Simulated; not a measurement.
# Bands, cutoff and cost in G0W0 for LuBi2O4Cl (P4/mmm), part 2 of 2

How do accuracy and time trade against each other in G0W0 on LuBi2O4Cl (P4/mmm)?

G0W0 on r2SCAN, plane waves, PAW. Known limits of the many-body steps: not at the basis limit; no spin-orbit coupling.

So far. Step 4 (1304 empty bands, screening to 270 eV): Against the run with 6×6×2 mesh, 769 empty bands, screening to 190 eV, hard PAW files, the gap moves by +0.07 eV.

In doubt: one-shot GW on d or f shells is unsure (steps 2, 3, 4, 5, 6), so the values of those runs are not to be relied on.

## (5) 2177 empty bands, screening to 380 eV

input.yaml reads:

```yaml
crystal:
  lattice:
    - [3.8232, 0.0, 0.0]
    - [0.0, 3.8232, 0.0]
    - [0.0, 0.0, 8.856]
  atoms:
    - { symbol: Lu, position: [0.0, 0.0, 0.0] }
    - { symbol: Bi, position: [0.5, 0.5, 0.7193] }
    - { symbol: Bi, position: [0.5, 0.5, 0.2807] }
    - { symbol: Cl, position: [0.0, 0.0, 0.5] }
    - { symbol: O, position: [0.5, 0.0, 0.848] }
    - { symbol: O, position: [0.0, 0.5, 0.848] }
    - { symbol: O, position: [0.5, 0.0, 0.152] }
    - { symbol: O, position: [0.0, 0.5, 0.152] }
kpoints:
  mp_grid: { grid: [6, 6, 2] }
hamiltonian:
  xc: r2scan
  pseudopotentials: { kind: paw, source: dft }
scf:
  occupations: { method: fixed }
gw:
  n_empty_bands: 2177
  ecut_chi: 380
  qp_bands: [v2, c2]
  qp_kpoints: band_edges
  screening: { model: contour_deformation }
```

Launch:

```sh
dft run input.yaml --threads 4 --pin off --max-ram 138240MiB --backend cuda --events-out ev --progress --plain --runs-dir out --devices 1 --max-vram 26GiB
```

Numbers of over 12 decimals in the logs are rounded to 6 here.

Output:

```text
GPUs: using 1 of 1 available (devices: 1).
[...]
GPU FFT provider: cuFFT
GPU libraries: cuBLAS 13.8.2, cuFFT 12.4.0, cuSOLVER 12.3.4
Crystal: 8 atoms, lattice volume = 129.447 Å³
Basis set: ecut = 1050 eV, 10035 PW (Γ), exchange–correlation on 192×192×432 points (64 copies of the dense FFT grid, shifted against one another)
Bands: 62, of which v1, the nominal top of the filled ones, is band 51 counted from 1 (50 counted from 0)
[...]
1    53     14.3162   -10.3986    -3.7896   -14.3437  0.8210    14.4719    14.4716  root
[...]
19    50      9.7654   -26.0475     3.4782   -21.9624  0.7476     9.1533     9.1584  root
    19    51     10.5559   -34.6422     5.2093   -28.4457  0.7533     9.5546     9.5687  root
    19    52     14.5734   -10.2743    -3.6994   -14.2450  0.8150    14.8454    14.8447  root
    19    53     14.5734   -10.2743    -3.6994   -14.2450  0.8150    14.8454    14.8447  root
[key lines of the parts left out:]
SCF converged after 10 iterations
Free energy (F): -50294.040664 eV
Fermi energy:    10.555948 eV
```

The job ended after 9.5 min (1 × NVIDIA H100 80GB HBM3 (shared by 3 runs) with 4 threads of AMD EPYC 7R13 (Zen 3), shared host; peak memory 28 GiB; 18 min of CPU time).

This step gave:

| Property | Result |
| --- | --- |
| bands summed | 2228 |
| RPA ε∞ on this mesh (eigenvalues) | 4.543, 4.904, 4.904 |
| plane waves in the screening matrix | 2189 |
| G0W0 gap on the mesh | 2.780 eV |
| k of the valence top | -0.5, -0.5, 0 |
| k of the conduction bottom | 0, 0, 0 |
| starting gap on the mesh | 1.724 eV |
| least direct G0W0 gap on the computed points | 2.903 eV |

Against the run with 6×6×2 mesh, 1304 empty bands, screening to 270 eV, hard PAW files, the gap moves by +0.07 eV.

## (6) Changing the k mesh: 8×8×4 mesh, 339 empty bands, screening to 110 eV, hard PAW files

Only the mesh changes. It samples the long-range screening, which converges on its own terms. Bands and cutoff differ from the step before, so it is read against an earlier run that matches them.

input.yaml, as its differences from that of step 5:

```diff
@@ -15,3 +15,3 @@
 kpoints:
-  mp_grid: { grid: [6, 6, 2] }
+  mp_grid: { grid: [8, 8, 4] }
 hamiltonian:
@@ -22,4 +22,4 @@
 gw:
-  n_empty_bands: 2177
-  ecut_chi: 380
+  n_empty_bands: 339
+  ecut_chi: 110.0
   qp_bands: [v2, c2]
```

Output:

```text
GPUs: using 1 of 1 available (devices: 1).
[...]
GPU FFT provider: cuFFT
GPU libraries: cuBLAS 13.8.2, cuFFT 12.4.0, cuSOLVER 12.3.4
Crystal: 8 atoms, lattice volume = 129.447 Å³
Basis set: ecut = 1050 eV, 10035 PW (Γ), exchange–correlation on 192×192×432 points (64 copies of the dense FFT grid, shifted against one another)
Bands: 62, of which v1, the nominal top of the filled ones, is band 51 counted from 1 (50 counted from 0)
[...]
1    53     14.6806   -10.5330    -3.6722   -14.6831  0.8207    15.1608    15.1584  root
[...]
44    50      9.7644   -26.0437     4.0787   -21.9625  0.7568     9.7618     9.7618  root
    44    51     10.5548   -34.6387     5.6160   -28.4479  0.7591     9.9755     9.9800  root
    44    52     14.5732   -10.2906    -3.3918   -14.2448  0.8184    15.1385    15.1356  root
    44    53     14.5732   -10.2906    -3.3918   -14.2448  0.8184    15.1385    15.1356  root
[key lines of the parts left out:]
SCF converged after 10 iterations
Free energy (F): -50294.042423 eV
Fermi energy:    10.554920 eV
```

Elapsed: 5.9 min, on 1 × NVIDIA H100 80GB HBM3 (shared by 3 runs) with 4 threads; peak memory 6.4 GiB.

Numbers from this step:

```yaml
bands_summed: 390
rpa_eps_infinity_on_this_mesh_eigenvalues: 4.490, 4.948, 4.948
plane_waves_in_the_screening_matrix: 339
g0w0_gap_on_the_mesh: 2.515 eV
k_of_the_valence_top: 0, -0.5, -0.5
k_of_the_conduction_bottom: 0, 0, 0
starting_gap_on_the_mesh: 1.725 eV
least_direct_g0w0_gap_on_the_computed_points: 2.660 eV
```

Against the run with 6×6×2 mesh, 339 empty bands, screening to 110 eV, hard PAW files, the gap moves by −0.002 eV.

## (7) Side by side

Times are wall times on 1 × NVIDIA H100 80GB HBM3 (shared by 3 runs) with 4 threads of AMD EPYC 7R13 (Zen 3), shared host, good to a factor of about two.

```csv
mesh,files,frequency,bands summed,cutoff (eV),start (eV),G0W0 (eV),time,host memory (GiB)
6×6×2,hard PAW,contour deformation,390,110,1.724,2.517,1.7 min,3.8
6×6×2,hard PAW,contour deformation,820,190,1.724,2.637,3.4 min,7.1
6×6×2,hard PAW,contour deformation,1355,270,1.724,2.711,4.3 min,13
6×6×2,hard PAW,contour deformation,2228,380,1.724,2.780,9.5 min,28
8×8×4,hard PAW,contour deformation,390,110,1.725,2.515,5.9 min,6.4
```

The parts of the quasiparticle energy at the two band edges (eV; QP = start + Σx + Σc − Vxc):

```csv
run,edge,start,Σx,Σc,Vxc,Z,QP
390 bands,valence top,10.33,-22.94,2.82,-19.85,0.78,10.07
390 bands,conduction bottom,12.28,-9.64,-3.30,-13.24,0.83,12.58
820 bands,valence top,10.56,-34.64,5.45,-28.45,0.76,9.81
820 bands,conduction bottom,12.28,-9.64,-3.43,-13.24,0.83,12.45
1355 bands,valence top,10.56,-34.64,5.32,-28.45,0.75,9.68
1355 bands,conduction bottom,12.28,-9.64,-3.49,-13.24,0.83,12.39
2228 bands,valence top,10.56,-34.64,5.21,-28.45,0.75,9.57
2228 bands,conduction bottom,12.28,-9.64,-3.53,-13.24,0.83,12.35
```

 Where G0W0 reorders the edges (390 bands), the two states listed lie further apart at the start than the starting gap.

## (8) What came out

```yaml
390_bands_110_ev: 2.517 eV
820_bands_190_ev: 2.637 eV
1355_bands_270_ev: 2.711 eV
2228_bands_380_ev: 2.780 eV
estimated_limit_in_bands_and_cutoff: 2.89 eV
mesh_and_start: 6×6×2, r2SCAN
```

A line in one over the bands through the two highest rungs gives 2.89 eV, +0.11 eV from the top rung; the pair below gives 2.82 eV, so the estimate is still climbing. The rungs stand 0.37 eV (390 bands), 0.25 eV (820 bands), 0.18 eV (1355 bands) and 0.11 eV (2228 bands) from it. From 390 to 2228 bands the gap moves by +0.26 eV while the time grows 5.7-fold. On the 8×8×4 mesh in place of 6×6×2 the gap differs by −0.002 eV, of which +0.001 eV is already in the start. Gaps are over the mesh's points; an edge off the mesh would be missed. Where an edge is built on 6p states of lead, bismuth or thallium, scalar-relativistic gaps usually stand too wide, by a few tenths to over one eV. The many-body steps are scalar-relativistic: spin-orbit coupling is not in them.

[Paths, hosts, dates, memory and timing lines, banners, echoed tables and standing remarks are left out of the program output.]

[Logs are printed without paths, hosts, clocks, repeated set-up lines and the standing remarks that a program may print on its own settings, such as how far it seeks lower states.]

[Runs of the session that timed out or met a known fault of the program may be left out.]

[Cells called generated may have been cut or substituted from an entry of the Crystallography Open Database or the Materials Project.]

[Hosts, paths, dates, database ids (printed as entryN), source tags and the programs' standing remarks are cut or masked in the printed files.]
